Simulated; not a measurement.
# Pr (P6_3/mmc): phonon-mediated transition temperature, part 2 of 2

Wanted: λ, ω_log and Tc of Pr (P6_3/mmc). The cell shown first is a relaxed one, from steps not shown here.

DFT PBE, scalar-relativistic, plane waves, norm-conserving pseudopotentials, 4f of the trivalent lanthanide in the core.

So far, coupling constant λ: step 2 (electron–phonon run: q 3×3×1, k 6×6×2, scattering 12×12×8) 0.810. Also log mean phonon energy ħω_log (meV): step 2 7.92.

## 3. Resistivity: scattering mesh 18×18×8

The next rung changes the scattering mesh, which samples the Fermi surface.

File input.yaml:

```yaml
crystal:
  lattice:
    - [3.7272092444, 0.0, 0.0]
    - [-1.8636046222, 3.2278578909, 0.0]
    - [0.0, 0.0, 12.093180936]
  atoms:
    - { symbol: Pr, position: [0.0, 0.0, 0.0] }
    - { symbol: Pr, position: [0.0, 0.0, 0.5] }
    - { symbol: Pr, position: [0.3333333333, 0.6666666667, 0.75] }
    - { symbol: Pr, position: [0.6666666667, 0.3333333333, 0.25] }
kpoints:
  mp_grid: { grid: [6, 6, 2] }
hamiltonian:
  xc: pbe
  pseudopotentials:
    kind: nc
    paw: { Pr: "pseudopotentials/pbe/nc/lanthanide_3plus/Pr.nc.paw" }
scf:
  occupations: { method: methfessel_paxton, width: 0.2 }
output:
  eigenvalues: true
phonons:
  method: dfpt
  qmesh: [3, 3, 1]
  temperatures: { t_max: 1000, t_step: 50 }
  qpath:
    path:
      - [[0.0, 0.0, 0.0], [0.5, 0.0, 0.0], [0.33333333, 0.33333333, 0.0], [0.0, 0.0, 0.0], [0.0, 0.0, 0.5], [0.5, 0.0, 0.5], [0.33333333, 0.33333333, 0.5], [0.0, 0.0, 0.5]]
      - [[0.5, 0.0, 0.5], [0.5, 0.0, 0.0]]
      - [[0.33333333, 0.33333333, 0.5], [0.33333333, 0.33333333, 0.0]]
    npoints: 10
  electrical_resistivity:
    mesh: [18, 18, 8]
    temperatures: [20.0, 50.0, 80.0, 100.0, 150.0, 200.0, 273.0, 300.0, 400.0, 500.0, 600.0, 800.0]
  superconductivity: { mesh: [18, 18, 8] }
```

Started as:

```bash
$ dft run input.yaml --threads 8 --pin off --max-ram 20480MiB --backend cpu --events-out ev --progress --plain --runs-dir out
```

Numbers of over 12 decimals in the logs are rounded to 6 here.

Log:

```text
[...]
Crystal: 4 atoms, lattice volume = 145.492 Å³
Basis set: ecut = 653.07327 eV, 5565 PW (Γ), exchange–correlation on 64×64×216 points (8 copies of the dense FFT grid, shifted against one another)
Bands: 27, of which v1, the nominal top of the filled ones, is band 22 counted from 1 (21 counted from 0)
Symmetry: 24 space group operations
k-points: 14 of 72
[...]
SCF iter   1: F=—  HF=-4010.360302 eV  |F-HF|=—  |Δ(HF+E_count)|=         —  Δρ=8.86e-3  dr2=1.45e-1  ethr=3.10e-3  ⟨swp⟩=4.9  Hψ=3120  notcnv=0
[...]
SCF iter   9: F=-4010.301145 eV  HF=-4010.301145 eV  |F-HF|=4.55e-13  |Δ(HF+E_count)|=  5.68e-11  S|Δr|=    0.00e0  Δρ=9.19e-8  dr2=8.45e-12  ethr=1.00e-12  ⟨swp⟩=9.6  Hψ=2490  notcnv=0
SCF 1 converged in 9 iterations: F = -4010.301145 eV  dr2 = 8.45e-12
[...]
SCF iter   5: F=-4010.301145 eV  HF=-4010.301145 eV  |F-HF|=9.09e-13  |Δ(HF+E_count)|=  1.46e-11  S|Δr|=    0.00e0  Δρ=3.44e-8  dr2=2.45e-12  ethr=1.00e-12  ⟨swp⟩=2.1  Hψ=1120  notcnv=0
SCF 2 converged in 5 iterations: F = -4010.301145 eV  dr2 = 2.45e-12
[...]
NSCF: frozen V_eff on 14 k-points
[...]
Bands: 32, of which v1, the nominal top of the filled ones, is band 22 counted from 1 (21 counted from 0)
SCF iter   1: F=—  HF=-4010.360302 eV  |F-HF|=—  |Δ(HF+E_count)|=         —  Δρ=8.86e-3  dr2=1.45e-1  ethr=3.10e-3  ⟨swp⟩=4.9  Hψ=1657  notcnv=0
[...]
SCF iter   9: F=-4010.301145 eV  HF=-4010.301145 eV  |F-HF|=1.36e-12  |Δ(HF+E_count)|=  5.68e-11  S|Δr|=    0.00e0  Δρ=9.17e-8  dr2=8.55e-12  ethr=1.00e-12  ⟨swp⟩=2.4  Hψ=1280  notcnv=0
SCF 3 converged in 9 iterations: F = -4010.301145 eV  dr2 = 8.55e-12
[...]
SCF converged after 9 iterations
[...]
Free energy (F): -4010.301145 eV
[...]
Internal energy: -4010.318190 eV  (E = F + TS)
E sigma→0 (E₀):  -4010.305406 eV
Entropy (-TS):   0.017046 eV (4.261 meV/atom)
Fermi energy:    10.642076 eV
[...]
--- Band table (eV; the first three rows and the last of 14) ---
  k-point 0: bands = [... 18 lower, 8.2630, 8.7394, 11.3312, 11.3703, 11.8809, 11.8809, 11.9593, 11.9593, ... 6 higher]
  k-point 1: bands = [... 18 lower, 8.7317, 8.7317, 11.7437, 11.7437, 11.9488, 11.9488, 12.0164, 12.0164, ... 6 higher]
  k-point 2: bands = [... 18 lower, 8.8062, 9.3471, 10.7444, 10.9961, 11.1620, 11.2809, 11.5658, 11.9318, ... 6 higher]
  k-point 13: bands = [... 18 lower, 10.2098, 10.2098, 10.4470, 10.4470, 10.5168, 10.5168, 11.5376, 11.5376, ... 6 higher]
[...]
ASR residual: 3.025e-5 → 0.000e0 eV/Å²; symmetrization residual: 3.435e-8 eV/Å²
  ASR residual per site (eV/Å²): 8.17e-6 8.17e-6 3.02e-5 3.02e-5
[...]
--- Phonons (arbitrary-q DFPT): 3 irreducible q on the 3×3×1 mesh ---
[...]
interpolated dispersion: 93 rows × 12 modes
[...]
--- Electrical resistivity: potentials and phonons of a 3×3×1 supercell ---
[...]
at the Fermi level of each mesh (of a tensor a third of its trace):
[...]
18×18×8                     3.1320              4.0563    0.8824    0.8784           7.792
          9×9×4                     3.5785              3.8539    0.9893    1.0091           7.694
  resistivity on the deck's mesh, µΩ·cm:
[...]
20.00     7.3566e-1              no     8.4149e-1     8.4149e-1     5.2401e-1        1.0496e0         7.4167e-1
     50.00      7.5093e0              no      8.6024e0      8.6024e0      5.3230e0        7.9364e0          7.5355e0
     80.00      1.4696e1              no      1.6863e1      1.6863e1      1.0364e1        1.4969e1          1.4774e1
    100.00      1.9107e1              no      2.1932e1      2.1932e1      1.3458e1        1.9376e1          1.9217e1
    150.00      2.9430e1              no      3.3785e1      3.3785e1      2.0718e1        2.9830e1          2.9614e1
    200.00      3.9268e1              no      4.5070e1      4.5070e1      2.7665e1        3.9860e1          3.9521e1
    273.00      5.3285e1              no      6.1121e1      6.1121e1      3.7613e1        5.4172e1          5.3639e1
    300.00      5.8429e1              no      6.7003e1      6.7003e1      4.1282e1        5.9426e1          5.8821e1
    400.00      7.7460e1              no      8.8699e1      8.8699e1      5.4982e1        7.8860e1          7.7994e1
    500.00      9.6595e1              no      1.1038e2      1.1038e2      6.9033e1        9.8419e1          9.7272e1
    600.00      1.1588e2              no      1.3203e2      1.3203e2      8.3567e1        1.1818e2          1.1671e2
    800.00      1.5457e2              no      1.7480e2      1.7480e2      1.1411e2        1.5809e2          1.5579e2
[...]
vibrations of 9 cells: unjudged by the run; compare a larger repeat
[...]
--- Superconductivity: potentials and phonons of a 3×3×1 supercell ---
           mesh         λ    ħω_log (meV)  μ* declared at (meV)
        18×18×8    0.8824           7.792                8.486
          9×9×4    0.9893           7.694                8.354
  λ by the species' shares of the modes' patterns: Pr 0.8824
[...]
0.08      5.707         6.012         5.858         5.749         5.970         5.888          5.881
      0.10      5.114         5.363         5.152         5.070         5.265         5.205          5.196
      0.12      4.538         4.741         4.483         4.420         4.597         4.552          4.544
      0.13      4.257         4.440         4.163         4.108         4.278         4.238          4.231
      0.14      3.982         4.147         3.855         3.806         3.968         3.933          3.928
      0.16      3.451         3.583         3.270         3.229         3.382         3.352          3.351
      0.20      2.473         2.555         2.244         2.206         2.350         2.317          2.326
[...]
not converged in the mesh (λ, the transition temperature): between neighbouring meshes, the two finest first, λ moves by 12.12 % and the anisotropic transition temperature over the full bandwidth at μ* = 0.13 by 30.24 %; converged means that the two finest part by at most 2.00 % and 5.00 %
  vibrations of 9 cells: unjudged by the run; compare a larger repeat
[...]
```

Wall time 5.9 min (8 threads of Arm Neoverse V2, shared host); peak memory 4.5 GiB; 44 min of CPU time.

This step gave:

| Quantity | Value |
| --- | --- |
| resistivity at 300 K | 58.43 μΩ cm, mean of the axes |
| coupling constant λ | 0.8824 |
| density of states at the Fermi level | 3.132 states/eV a spin and cell |
| log mean phonon energy ħω_log | 7.792 meV |
| transport coupling constant λ_tr | 0.9081, 0.9081, 0.819 (xx, yy, zz) |
| Drude plasma energy | 3.785, 3.785, 4.55 eV (xx, yy, zz) |
| resistivity times mean free path | 13.7, 13.7, 10.96 × 10⁻¹⁶ Ω m² (xx, yy, zz) |
| second-moment phonon energy ħω₂ | 8.486 meV |

Transition temperatures:

```csv
μ*,McMillan Tc (K),Allen–Dynes Tc (K),isotropic Fermi-surface Tc (K),isotropic full bandwidth Tc (K),anisotropic Fermi-surface Tc (K),anisotropic full bandwidth Tc (K),anisotropic narrow window Tc (K)
0.08,5.71,6.01,5.86,5.75,5.97,5.89,5.88
0.1,5.11,5.36,5.15,5.07,5.27,5.2,5.2
0.12,4.54,4.74,4.48,4.42,4.6,4.55,4.54
0.13,4.26,4.44,4.16,4.11,4.28,4.24,4.23
0.14,3.98,4.15,3.85,3.81,3.97,3.93,3.93
0.16,3.45,3.58,3.27,3.23,3.38,3.35,3.35
0.2,2.47,2.56,2.24,2.21,2.35,2.32,2.33
```

The Eliashberg function α²F has structure finer than the step of the table below, so its rows give means over 0.25 meV, whole bins alone (the curve runs from 0.053 to 13.4 meV). Peaks (meV: height): α²F 5.849: 0.972, 8.589: 0.482, 9.011: 0.56, 10.170: 0.568, 11.013: 1.01, 11.646: 0.470; α²F tr 5.849: 1.01, 9.011: 0.604, 9.854: 0.579, 11.013: 1.10, 11.646: 0.486.

Eliashberg function α²F against phonon energy; means over each step:

| phonon energy (meV) | α²F | α²F tr |
| --- | --- | --- |
| 0.50 | 9.0e-6 | 0 |
| 0.75 | 1.1e-4 | 1.7e-5 |
| 1.00 | 3.3e-4 | 1.3e-4 |
| 1.25 | 8.0e-4 | 3.5e-4 |
| 1.50 | 0.00152 | 7.4e-4 |
| 1.75 | 0.00245 | 0.00123 |
| 2.00 | 0.00347 | 0.00186 |
| 2.25 | 0.00481 | 0.00272 |
| 2.50 | 0.00655 | 0.00389 |
| 2.75 | 0.00863 | 0.00535 |
| 3.00 | 0.0108 | 0.00704 |
| 3.25 | 0.0141 | 0.00953 |
| 3.50 | 0.0176 | 0.0123 |
| 3.75 | 0.0215 | 0.0157 |
| 4.00 | 0.0264 | 0.0198 |
| 4.25 | 0.0331 | 0.0254 |
| 4.50 | 0.0412 | 0.0327 |
| 4.75 | 0.0510 | 0.0417 |
| 5.00 | 0.0663 | 0.0556 |
| 5.25 | 0.147 | 0.132 |
| 5.50 | 0.520 | 0.527 |
| 5.75 | 0.895 | 0.935 |
| 6.00 | 0.707 | 0.731 |
| 6.25 | 0.524 | 0.499 |
| 6.50 | 0.448 | 0.417 |
| 6.75 | 0.370 | 0.346 |
| 7.00 | 0.343 | 0.322 |
| 7.25 | 0.318 | 0.294 |
| 7.50 | 0.302 | 0.272 |
| 7.75 | 0.329 | 0.300 |
| 8.00 | 0.342 | 0.324 |
| 8.25 | 0.395 | 0.400 |
| 8.50 | 0.422 | 0.424 |
| 8.75 | 0.402 | 0.416 |
| 9.00 | 0.536 | 0.573 |
| 9.25 | 0.485 | 0.489 |
| 9.50 | 0.459 | 0.458 |
| 9.75 | 0.536 | 0.539 |
| 10.00 | 0.500 | 0.494 |
| 10.25 | 0.488 | 0.471 |
| 10.50 | 0.464 | 0.450 |
| 10.75 | 0.666 | 0.664 |
| 11.00 | 0.861 | 0.920 |
| 11.25 | 0.762 | 0.811 |
| 11.50 | 0.399 | 0.424 |
| 11.75 | 0.400 | 0.428 |
| 12.00 | 0.308 | 0.341 |
| 12.25 | 0.273 | 0.315 |
| 12.50 | 0.242 | 0.300 |
| 12.75 | 0.160 | 0.196 |
| 13.00 | 0.0612 | 0.0709 |
| 13.25 | 0.0256 | 0.0257 |

Anisotropic full-bandwidth solution, weighted at the Fermi level. Gaps:

| mu* | T (K) | mean gap (meV) | 5 % (meV) | 95 % (meV) | mean Z |
| --- | --- | --- | --- | --- | --- |
| 0.1 | 1.3 | 0.838 | 0.722 | 0.94 | 1.83 |
| 0.1 | 2.6 | 0.804 | 0.693 | 0.903 | 1.83 |
| 0.1 | 3.9 | 0.657 | 0.566 | 0.739 | 1.83 |
| 0.1 | 4.68 | 0.448 | 0.386 | 0.505 | 1.84 |
| 0.13 | 1.06 | 0.67 | 0.571 | 0.758 | 1.83 |
| 0.13 | 2.12 | 0.642 | 0.547 | 0.727 | 1.83 |
| 0.13 | 3.18 | 0.524 | 0.446 | 0.593 | 1.84 |
| 0.13 | 3.81 | 0.357 | 0.303 | 0.405 | 1.84 |
| 0.16 | 0.838 | 0.521 | 0.438 | 0.594 | 1.84 |
| 0.16 | 1.68 | 0.499 | 0.419 | 0.57 | 1.84 |
| 0.16 | 2.51 | 0.406 | 0.341 | 0.464 | 1.84 |
| 0.16 | 3.02 | 0.276 | 0.232 | 0.316 | 1.84 |

Table of dTc/da2F by phonon energy:

```
phonon energy (meV)  dTc/da2F (K/meV)
                0.5                 -
                1.0              2.43
                1.5              3.16
                2.0              3.54
                2.5              3.68
                3.0              3.70
                3.5              3.65
                4.0              3.55
                4.5              3.43
                5.0              3.31
                5.5              3.19
                6.0              3.06
                6.5              2.95
                7.0              2.83
                7.5              2.72
                8.0              2.62
                8.5              2.52
                9.0              2.43
                9.5              2.34
               10.0              2.26
               10.5              2.18
               11.0              2.10
               11.5              2.03
               12.0              1.97
               12.5              1.90
               13.0              1.84
```

Table of share of the Fermi-level states by lambda of a state:

```
lambda of a state  share of the Fermi-level states
            0.637                           0.0071
            0.660                           0.0171
            0.684                           0.0063
            0.708                           0.0106
            0.732                           0.0447
            0.756                           0.0142
            0.780                           0.0766
            0.804                           0.0398
            0.827                           0.0379
            0.851                            0.184
            0.875                           0.0566
            0.899                            0.137
            0.923                           0.0987
            0.947                            0.116
            0.971                           0.0539
            0.994                           0.0493
            1.020                           0.0076
            1.040                           0.0011
            1.070                           0.0016
            1.090                           0.0129
            1.110                           0.0132
            1.140                           0.0079
            1.160                           0.0068
            1.190                                0
```

## 4. What came out

- meshes: q 3×3×1, k 6×6×2, scattering 18×18×8
- coupling constant λ: 0.882
- log mean phonon energy ħω_log: 7.79 meV
- Allen–Dynes Tc at μ* = 0.1: 5.36 K
- Allen–Dynes Tc at μ* = 0.13: 4.44 K
- anisotropic Eliashberg Tc at μ* = 0.1: 5.2 K
- anisotropic Eliashberg Tc at μ* = 0.13: 4.24 K

In the last run (PBE, q 3×3×1, k 6×6×2, scattering 18×18×8), with λ = 0.88 and ħω_log = 7.79 meV, Tc at μ* = 0.13 is 4.3 K by McMillan's formula, 4.4 K by Allen and Dynes's and 4.2 K by the anisotropic Eliashberg equations. Raising μ* from 0.10 to 0.16 lowers the Allen–Dynes value from 5.4 to 3.6 K. The mean gap at a quarter of Tc gives 2Δ/k_B Tc = 3.67, against 3.53 in weak-coupling theory. The gap spreads from 0.57 to 0.76 meV over nine tenths of the Fermi surface. By the run's own test λ is not converged in the fine mesh: it moves by 12 % between the two finest. The run's transport test calls it not converged in the mesh; ρ(300 K) moves by 23 % in the component that moves most. These meshes are coarse. Over the runs, λ takes the values 0.810 and 0.882, in the order shown. The q mesh has one point along an axis, so branches along it are rough.  μ* is a typed number, phonons are harmonic, and spin fluctuations are left out; at μ* = 0.13 McMillan's formula turns 1 % in λ into about 2.1 % in Tc.

[Logs are printed without paths, hosts, clocks, repeated set-up lines and the standing remarks that a program may print on its own settings, such as how far it seeks lower states.]

[Hosts, paths, dates, database ids (printed as entryN), source tags and the programs' standing remarks are cut or masked in the printed files.]
